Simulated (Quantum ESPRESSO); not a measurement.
## How the Hubbard U moves the magnetism of PrS

How much do the magnetic results of PrS hang on the Hubbard U?

Main program and level: Quantum ESPRESSO 7.5; PBE; plane waves with SSSP 1.3 efficiency PBE potentials, no spin-orbit coupling (settings of the first rung).

**1. The structure**

The structure is cubic, space group Fm-3m (No. 225). The conventional cell has a = 5.733 Å, b = 5.733 Å, c = 5.733 Å, α = 90.00°, β = 90.00°, γ = 90.00°. Nearest to Pr lie 6 S at 2.87 Å. S has 6 Pr at 2.87 Å nearest. Farther neighbours and most contacts between anions are not listed.

The cell comes from the Crystallography Open Database.

**2. Rung 1, start ferro +**

pw.in

```
&CONTROL
  calculation = 'scf'
  prefix = 'pwscf'
  outdir = './tmp'
  pseudo_dir = './pseudo'
  disk_io = 'nowf'
  tprnfor = .true.
  tstress = .true.
/
&SYSTEM
  ibrav = 0
  nat = 2
  ntyp = 2
  ecutwfc = 50
  ecutrho = 400
  nbnd = 17
  occupations = 'smearing'
  smearing = 'fd'
  degauss = 0.00734986
  nspin = 2
  starting_magnetization(1) = 0.1538
  starting_magnetization(2) = 0
/
&ELECTRONS
  conv_thr = 4d-09
  electron_maxstep = 150
  mixing_beta = 0.3
/
ATOMIC_SPECIES
Pr    140.9077 Pr.paw.z_13.atompaw.wentzcovitch.v1.2.upf
S      32.0600 s_pbe_v1.4.uspp.F.UPF
CELL_PARAMETERS bohr
   0.0000000000    5.4170889089    5.4170889089
   5.4170889089    0.0000000000    5.4170889089
   5.4170889089    5.4170889089    0.0000000000
ATOMIC_POSITIONS crystal
Pr      0.0000000000    0.0000000000    0.0000000000
S       0.5000000000    0.5000000000    0.5000000000
K_POINTS automatic
6 6 6 0 0 0
```

The run is started by

```bash
OMP_NUM_THREADS=1 mpirun -n 2 pw.x -nk 2 -in pw.in > pw.out
```

What it wrote:

```text
Program PWSCF v.7.5 starts

     file Pr.paw.z_13.atompaw.wentzcovitch.v1.2.upf: wavefunction(s)  6S 0P 5D 0D 0F renormalized
     Message from routine setup:
     using ibrav=0 with symmetry is DISCOURAGED, use correct ibrav instead

     K-points division:     npool     =       2
     Subspace diagonalization in iterative solution of the eigenvalue problem:

     bravais-lattice index     =            0
     lattice parameter (alat)  =       7.6609  a.u.
     unit-cell volume          =     317.9273 (a.u.)^3
     number of atoms/cell      =            2
     number of atomic types    =            2
     number of electrons       =        19.00
     number of Kohn-Sham states=           17
     kinetic-energy cutoff     =      50.0000  Ry
     charge density cutoff     =     400.0000  Ry
     scf convergence threshold =      4.0E-09
     mixing beta               =       0.3000
     number of iterations used =            8  plain     mixing
     Exchange-correlation=  SLA  PW   PBX  PBC
                           (   1   4   3   4   0   0   0)

     celldm(1)=   7.660921  celldm(2)=   0.000000  celldm(3)=   0.000000
     celldm(4)=   0.000000  celldm(5)=   0.000000  celldm(6)=   0.000000

     crystal axes: (cart. coord. in units of alat)
               a(1) = (   0.000000   0.707107   0.707107 )
               a(2) = (   0.707107   0.000000   0.707107 )
               a(3) = (   0.707107   0.707107   0.000000 )

     reciprocal axes: (cart. coord. in units 2 pi/alat)
               b(1) = ( -0.707107  0.707107  0.707107 )
               b(2) = (  0.707107 -0.707107  0.707107 )
               b(3) = (  0.707107  0.707107 -0.707107 )

     PseudoPot. # 1 for Pr read from file:
     Pr.paw.z_13.atompaw.wentzcovitch.v1.2.upf
     Pseudo is Projector augmented-wave + core cor, Zval = 13.0

     PseudoPot. # 2 for S  read from file:
     s_pbe_v1.4.uspp.F.UPF
     Pseudo is Ultrasoft + core correction, Zval =  6.0

     atomic species   valence    mass     pseudopotential
     Pr               13.00   140.90770     Pr( 1.00)
     S                 6.00    32.06000     S ( 1.00)

     Starting magnetic structure
     atomic species   magnetization
     Pr              0.154
     S               0.000

     48 Sym. Ops., with inversion, found

   Cartesian axes

     site n.     atom                  positions (alat units)
         1        Pr     tau(   1) = (   0.0000000   0.0000000   0.0000000  )
         2        S      tau(   2) = (   0.7071068   0.7071068   0.7071068  )

     number of k points=    16  Fermi-Dirac smearing, width (Ry)=  0.0073
                       cart. coord. in units 2pi/alat
        k(    1) = (   0.0000000   0.0000000   0.0000000), wk =   0.0046296
        k(    2) = (   0.1178511   0.1178511  -0.1178511), wk =   0.0370370
        k(    3) = (   0.2357023   0.2357023  -0.2357023), wk =   0.0370370
        k(    4) = (  -0.3535534  -0.3535534   0.3535534), wk =   0.0185185
        k(    5) = (   0.2357023   0.0000000  -0.0000000), wk =   0.0277778
        [... 11 further k-points ...]

     Dense  grid:    43143 G-vectors     FFT dimensions: (  50,  50,  50)

     Smooth grid:    15089 G-vectors     FFT dimensions: (  36,  36,  36)

     Generating pointlists ...
     new r_m :   0.2917 (alat units)  2.2345 (a.u.) for type    1
     new r_m :   0.2917 (alat units)  2.2345 (a.u.) for type    2

     Initial potential from superposition of free atoms

     starting charge      18.9925, renormalised to      19.0000
     Starting wfcs are   36 randomized atomic wfcs
     Checking if some PAW data can be deallocated...

     Self-consistent Calculation

     iteration #  1     ecut=    50.00 Ry     beta= 0.30
     Davidson diagonalization with overlap
     ethr =  1.00E-02,  avg # of iterations =  2.0

     Threshold (ethr) on eigenvalues was too large:
     Diagonalizing with lowered threshold

     Davidson diagonalization with overlap
     ethr =  6.70E-04,  avg # of iterations =  3.1

     total energy              =    -532.72486004 Ry
     estimated scf accuracy    <       0.10239769 Ry

     total magnetization       =     2.48 Bohr mag/cell
     absolute magnetization    =     2.55 Bohr mag/cell

     iteration #  2     ecut=    50.00 Ry     beta= 0.30
     Davidson diagonalization with overlap
     ethr =  5.39E-04,  avg # of iterations =  2.3

     total energy              =    -532.73067174 Ry
     estimated scf accuracy    <       0.05855560 Ry

     total magnetization       =     2.05 Bohr mag/cell
     absolute magnetization    =     2.12 Bohr mag/cell

     [... further iterations left out ...]

     iteration # 44     ecut=    50.00 Ry     beta= 0.30
     Davidson diagonalization with overlap
     ethr =  1.99E-10,  avg # of iterations =  3.6

     total energy              =    -532.75984572 Ry
     estimated scf accuracy    <       0.00000002 Ry

     total magnetization       =     2.36 Bohr mag/cell
     absolute magnetization    =     2.43 Bohr mag/cell

     iteration # 45     ecut=    50.00 Ry     beta= 0.30
     Davidson diagonalization with overlap
     ethr =  1.09E-10,  avg # of iterations =  3.0

     Magnetic moment per site  (integrated on atomic sphere of radius R)
     atom   1 (R=0.292)  charge= 10.0250  magn=  2.1453
     atom   2 (R=0.292)  charge=  5.3688  magn= -0.0299

     End of self-consistent calculation

     [... lines left out ...]
     the Fermi energy is    12.2768 ev

!    total energy              =    -532.75984578 Ry
     estimated scf accuracy    <          2.6E-09 Ry
     smearing contrib. (-TS)   =      -0.01549744 Ry
     internal energy E=F+TS    =    -532.74434834 Ry

     The total energy is F=E-TS. E is the sum of the following terms:
     one-electron contribution =      -8.16526363 Ry
     hartree contribution      =      18.15131556 Ry
     xc contribution           =     -20.76759626 Ry
     ewald contribution        =    -102.44386551 Ry
     one-center paw contrib.   =    -419.51893850 Ry

     total magnetization       =     2.36 Bohr mag/cell
     absolute magnetization    =     2.43 Bohr mag/cell

     convergence has been achieved in  45 iterations

     Forces acting on atoms (cartesian axes, Ry/au):

     atom    1 type  1   force =    -0.00000000   -0.00000000    0.00000000
     atom    2 type  2   force =     0.00000000   -0.00000000    0.00000000

     Total force =     0.000000     Total SCF correction =     0.000000

     Computing stress (Cartesian axis) and pressure

          total   stress  (Ry/bohr**3)                   (kbar)     P=       12.44
   0.00008453   0.00000000   0.00000000           12.44        0.00        0.00
   0.00000000   0.00008453  -0.00000000            0.00       12.44       -0.00
  -0.00000000   0.00000000   0.00008453           -0.00        0.00       12.44

=------------------------------------------------------------------------------=
   JOB DONE.
=------------------------------------------------------------------------------=
```

The job ended after 2.1 min (2 MPI ranks of Arm Neoverse V2, shared host; peak memory 0.55 GiB).

Spin moment in the atom's sphere by atom:

| atom | spin moment in the atom's sphere (μB) |
| --- | --- |
| Pr1 | 2.15 |
| S2 | -0.03 |

Read from the output:

| Item | Value |
| --- | --- |
| magnetization | 2.358 μB |
| final state | ferromagnetic |

**3. Rung 1, start antiferro q=(0,1/2,1/2) +-**

The wavevector q is in fractions of the reciprocal vectors of the crystal's primitive cell, as the cells of these inputs are built from it; moments change sign between cells as cos(2π q·R).

pw.in

```
&CONTROL
  calculation = 'scf'
  prefix = 'pwscf'
  outdir = './tmp'
  pseudo_dir = './pseudo'
  disk_io = 'nowf'
  tprnfor = .true.
  tstress = .true.
/
&SYSTEM
  ibrav = 0
  nat = 4
  ntyp = 3
  ecutwfc = 50
  ecutrho = 400
  nbnd = 27
  occupations = 'smearing'
  smearing = 'fd'
  degauss = 0.00734986
  nspin = 2
  starting_magnetization(1) = 0.1538
  starting_magnetization(2) = -0.1538
  starting_magnetization(3) = 0
/
&ELECTRONS
  conv_thr = 8d-09
  electron_maxstep = 150
  mixing_beta = 0.3
/
ATOMIC_SPECIES
Pr1   140.9077 Pr.paw.z_13.atompaw.wentzcovitch.v1.2.upf
Pr2   140.9077 Pr.paw.z_13.atompaw.wentzcovitch.v1.2.upf
S      32.0600 s_pbe_v1.4.uspp.F.UPF
CELL_PARAMETERS bohr
   0.0000000000    5.4170889089    5.4170889089
  10.8341778177    0.0000000000   10.8341778177
  10.8341778177    5.4170889089    5.4170889089
ATOMIC_POSITIONS crystal
Pr1     0.0000000000    0.0000000000    0.0000000000
Pr2     0.0000000000    0.5000000000    0.0000000000
S       0.5000000000    0.0000000000    0.5000000000
S       0.5000000000    0.5000000000    0.5000000000
K_POINTS automatic
6 3 6 0 0 0
```

What it wrote:

```text
     [... lines left out ...]
Program PWSCF v.7.5 starts
     [... lines left out ...]
     number of atoms/cell      =            4
     [... lines left out ...]
     number of electrons       =        38.00
     number of Kohn-Sham states=           27
     kinetic-energy cutoff     =      50.0000  Ry
     charge density cutoff     =     400.0000  Ry
     scf convergence threshold =      8.0E-09
     [... lines left out ...]
     16 Sym. Ops., with inversion, found
     [... lines left out ...]
     number of k points=    20  Fermi-Dirac smearing, width (Ry)=  0.0073
     [... lines left out ...]
     iteration # 60     ecut=    50.00 Ry     beta= 0.30
     [... lines left out ...]
     Magnetic moment per site  (integrated on atomic sphere of radius R)
     atom   1 (R=0.292)  charge= 10.0158  magn=  2.0886
     atom   2 (R=0.292)  charge= 10.0159  magn= -2.0887
     atom   3 (R=0.292)  charge=  5.3643  magn=  0.0122
     atom   4 (R=0.292)  charge=  5.3644  magn= -0.0122
     [... lines left out ...]
     the Fermi energy is    12.2429 ev
!    total energy              =   -1065.50537563 Ry
     estimated scf accuracy    <          3.2E-09 Ry
     smearing contrib. (-TS)   =      -0.04854769 Ry
     [... lines left out ...]
     total magnetization       =    -0.00 Bohr mag/cell
     absolute magnetization    =     4.55 Bohr mag/cell
     convergence has been achieved in  60 iterations
     [... lines left out ...]
     Total force =     0.000000     Total SCF correction =     0.000000
     [... lines left out ...]
          total   stress  (Ry/bohr**3)                   (kbar)     P=        2.83
     [... lines left out ...]
```

Run time: 10 min. Hardware: 2 MPI ranks; peak memory 1.1 GiB.

Spin moment in the atom's sphere by atom:

| atom | spin moment in the atom's sphere (μB) |
| --- | --- |
| Pr1 | 2.09 |
| Pr2 | -2.09 |
| S3 | 0.01 |
| S4 | -0.01 |

Numbers from this step:

| Quantity | Value |
| --- | --- |
| magnetization | 0 μB |
| final state | antiferromagnetic |

**4. Rung 2, start ferro +**

pw.in

```
&CONTROL
  calculation = 'scf'
  prefix = 'pwscf'
  outdir = './tmp'
  pseudo_dir = './pseudo'
  disk_io = 'nowf'
  tprnfor = .true.
  tstress = .true.
/
&SYSTEM
  ibrav = 0
  nat = 2
  ntyp = 2
  ecutwfc = 50
  ecutrho = 400
  nbnd = 17
  occupations = 'smearing'
  smearing = 'fd'
  degauss = 0.00734986
  nspin = 2
  starting_magnetization(1) = 0.1538
  starting_magnetization(2) = 0
/
&ELECTRONS
  conv_thr = 4d-09
  electron_maxstep = 150
  mixing_beta = 0.3
/
ATOMIC_SPECIES
Pr    140.9077 Pr.paw.z_13.atompaw.wentzcovitch.v1.2.upf
S      32.0600 s_pbe_v1.4.uspp.F.UPF
CELL_PARAMETERS bohr
   0.0000000000    5.4170889089    5.4170889089
   5.4170889089    0.0000000000    5.4170889089
   5.4170889089    5.4170889089    0.0000000000
ATOMIC_POSITIONS crystal
Pr      0.0000000000    0.0000000000    0.0000000000
S       0.5000000000    0.5000000000    0.5000000000
K_POINTS automatic
6 6 6 0 0 0
HUBBARD {atomic}
U Pr-4f 1.5000
```

What it wrote:

```text
     [... lines left out ...]
Program PWSCF v.7.5 starts
     [... lines left out ...]
     number of atoms/cell      =            2
     [... lines left out ...]
     number of electrons       =        19.00
     number of Kohn-Sham states=           17
     kinetic-energy cutoff     =      50.0000  Ry
     charge density cutoff     =     400.0000  Ry
     scf convergence threshold =      4.0E-09
     [... lines left out ...]
     48 Sym. Ops., with inversion, found
     [... lines left out ...]
     number of k points=    16  Fermi-Dirac smearing, width (Ry)=  0.0073
     [... lines left out ...]
     iteration # 15     ecut=    50.00 Ry     beta= 0.30
     [... lines left out ...]
     Magnetic moment per site  (integrated on atomic sphere of radius R)
     atom   1 (R=0.292)  charge= 10.0109  magn=  2.1745
     atom   2 (R=0.292)  charge=  5.3677  magn= -0.0384
     [... lines left out ...]
     Tr[ns(  1)] (up, down, total) =   2.33629  0.09672  2.43300
     [... lines left out ...]
     the Fermi energy is    12.3014 ev
!    total energy              =    -532.66580234 Ry
     estimated scf accuracy    <          4.4E-10 Ry
     smearing contrib. (-TS)   =      -0.02256636 Ry
     [... lines left out ...]
     total magnetization       =     2.43 Bohr mag/cell
     absolute magnetization    =     2.52 Bohr mag/cell
     convergence has been achieved in  15 iterations
     [... lines left out ...]
     Total force =     0.000000     Total SCF correction =     0.000000
     [... lines left out ...]
          total   stress  (Ry/bohr**3)                   (kbar)     P=        8.80
     [... lines left out ...]
```

Run time: 45 s. Hardware: 2 MPI ranks; peak memory 0.56 GiB.

This step gave:

```
magnetization  : 2.429 μB
final state    : ferromagnetic
largest moment : 2.175 μB
```

**5. Rung 2, start antiferro q=(0,1/2,1/2) +-**

pw.in

```
&CONTROL
  calculation = 'scf'
  prefix = 'pwscf'
  outdir = './tmp'
  pseudo_dir = './pseudo'
  disk_io = 'nowf'
  tprnfor = .true.
  tstress = .true.
/
&SYSTEM
  ibrav = 0
  nat = 4
  ntyp = 3
  ecutwfc = 50
  ecutrho = 400
  nbnd = 27
  occupations = 'smearing'
  smearing = 'fd'
  degauss = 0.00734986
  nspin = 2
  starting_magnetization(1) = 0.1538
  starting_magnetization(2) = -0.1538
  starting_magnetization(3) = 0
/
&ELECTRONS
  conv_thr = 8d-09
  electron_maxstep = 150
  mixing_beta = 0.3
/
ATOMIC_SPECIES
Pr1   140.9077 Pr.paw.z_13.atompaw.wentzcovitch.v1.2.upf
Pr2   140.9077 Pr.paw.z_13.atompaw.wentzcovitch.v1.2.upf
S      32.0600 s_pbe_v1.4.uspp.F.UPF
CELL_PARAMETERS bohr
   0.0000000000    5.4170889089    5.4170889089
  10.8341778177    0.0000000000   10.8341778177
  10.8341778177    5.4170889089    5.4170889089
ATOMIC_POSITIONS crystal
Pr1     0.0000000000    0.0000000000    0.0000000000
Pr2     0.0000000000    0.5000000000    0.0000000000
S       0.5000000000    0.0000000000    0.5000000000
S       0.5000000000    0.5000000000    0.5000000000
K_POINTS automatic
6 3 6 0 0 0
HUBBARD {atomic}
U Pr1-4f 1.5000
U Pr2-4f 1.5000
```

What it wrote:

```text
     [... lines left out ...]
Program PWSCF v.7.5 starts
     [... lines left out ...]
     number of atoms/cell      =            4
     [... lines left out ...]
     number of electrons       =        38.00
     number of Kohn-Sham states=           27
     kinetic-energy cutoff     =      50.0000  Ry
     charge density cutoff     =     400.0000  Ry
     scf convergence threshold =      8.0E-09
     [... lines left out ...]
     16 Sym. Ops., with inversion, found
     [... lines left out ...]
     number of k points=    20  Fermi-Dirac smearing, width (Ry)=  0.0073
     [... lines left out ...]
     iteration # 57     ecut=    50.00 Ry     beta= 0.30
     [... lines left out ...]
     Magnetic moment per site  (integrated on atomic sphere of radius R)
     atom   1 (R=0.292)  charge= 10.0319  magn=  2.1785
     atom   2 (R=0.292)  charge= 10.0149  magn= -2.1402
     atom   3 (R=0.292)  charge=  5.3723  magn=  0.0158
     atom   4 (R=0.292)  charge=  5.3793  magn= -0.0131
     [... lines left out ...]
     Tr[ns(  1)] (up, down, total) =   2.34037  0.10138  2.44175
     [... lines left out ...]
     Tr[ns(  2)] (up, down, total) =   0.10249  2.30899  2.41148
     [... lines left out ...]
     the Fermi energy is    12.3419 ev
!    total energy              =   -1065.40312895 Ry
     estimated scf accuracy    <          2.5E-09 Ry
     smearing contrib. (-TS)   =      -0.01889417 Ry
     [... lines left out ...]
     total magnetization       =     0.03 Bohr mag/cell
     absolute magnetization    =     4.67 Bohr mag/cell
     convergence has been achieved in  57 iterations
     [... lines left out ...]
     Total force =     0.000000     Total SCF correction =     0.000000
     [... lines left out ...]
          total   stress  (Ry/bohr**3)                   (kbar)     P=       30.24
     [... lines left out ...]
```

It took 9.1 min on 2 MPI ranks; peak memory 1.1 GiB; 18 min of CPU time.

Read from the output:

| Item | Value |
| --- | --- |
| magnetization | 0.033 μB |
| final state | antiferromagnetic |
| largest moment | 2.179 μB |

**6. Rung 3, start ferro +**

pw.in

```
&CONTROL
  calculation = 'scf'
  prefix = 'pwscf'
  outdir = './tmp'
  pseudo_dir = './pseudo'
  disk_io = 'nowf'
  tprnfor = .true.
  tstress = .true.
/
&SYSTEM
  ibrav = 0
  nat = 2
  ntyp = 2
  ecutwfc = 50
  ecutrho = 400
  nbnd = 17
  occupations = 'smearing'
  smearing = 'fd'
  degauss = 0.00734986
  nspin = 2
  starting_magnetization(1) = 0.1538
  starting_magnetization(2) = 0
/
&ELECTRONS
  conv_thr = 4d-09
  electron_maxstep = 150
  mixing_beta = 0.3
/
ATOMIC_SPECIES
Pr    140.9077 Pr.paw.z_13.atompaw.wentzcovitch.v1.2.upf
S      32.0600 s_pbe_v1.4.uspp.F.UPF
CELL_PARAMETERS bohr
   0.0000000000    5.4170889089    5.4170889089
   5.4170889089    0.0000000000    5.4170889089
   5.4170889089    5.4170889089    0.0000000000
ATOMIC_POSITIONS crystal
Pr      0.0000000000    0.0000000000    0.0000000000
S       0.5000000000    0.5000000000    0.5000000000
K_POINTS automatic
6 6 6 0 0 0
HUBBARD {atomic}
U Pr-4f 3.0000
```

What it wrote:

```text
     [... lines left out ...]
Program PWSCF v.7.5 starts
     [... lines left out ...]
     number of atoms/cell      =            2
     [... lines left out ...]
     number of electrons       =        19.00
     number of Kohn-Sham states=           17
     kinetic-energy cutoff     =      50.0000  Ry
     charge density cutoff     =     400.0000  Ry
     scf convergence threshold =      4.0E-09
     [... lines left out ...]
     48 Sym. Ops., with inversion, found
     [... lines left out ...]
     number of k points=    16  Fermi-Dirac smearing, width (Ry)=  0.0073
     [... lines left out ...]
     iteration # 18     ecut=    50.00 Ry     beta= 0.30
     [... lines left out ...]
     Magnetic moment per site  (integrated on atomic sphere of radius R)
     atom   1 (R=0.292)  charge= 10.0043  magn=  2.1844
     atom   2 (R=0.292)  charge=  5.3699  magn= -0.0412
     [... lines left out ...]
     Tr[ns(  1)] (up, down, total) =   2.32285  0.07598  2.39883
     [... lines left out ...]
     the Fermi energy is    12.3534 ev
!    total energy              =    -532.58186231 Ry
     estimated scf accuracy    <          1.6E-10 Ry
     smearing contrib. (-TS)   =      -0.02276880 Ry
     [... lines left out ...]
     total magnetization       =     2.44 Bohr mag/cell
     absolute magnetization    =     2.54 Bohr mag/cell
     convergence has been achieved in  18 iterations
     [... lines left out ...]
     Total force =     0.000000     Total SCF correction =     0.000000
     [... lines left out ...]
          total   stress  (Ry/bohr**3)                   (kbar)     P=       13.33
     [... lines left out ...]
```

Run time: 51 s. Hardware: 2 MPI ranks; peak memory 0.56 GiB.

Numbers from this step:

```
magnetization  : 2.442 μB
final state    : ferromagnetic
largest moment : 2.184 μB
```

(Continued in part 2 of 3.)

[Logs and program files are shortened in this print: banners, set-up blocks, solver, clock and traceback lines can be left out without a mark of their own.]

[Logs are printed without paths, hosts, clocks, repeated set-up lines and the standing remarks that a program may print on its own settings, such as how far it seeks lower states.]

[Hosts, paths, dates, database ids (printed as entryN), source tags and the programs' standing remarks are cut or masked in the printed files.]

[Where a cell is said to come from a database of computed structures, the database is the Materials Project.]
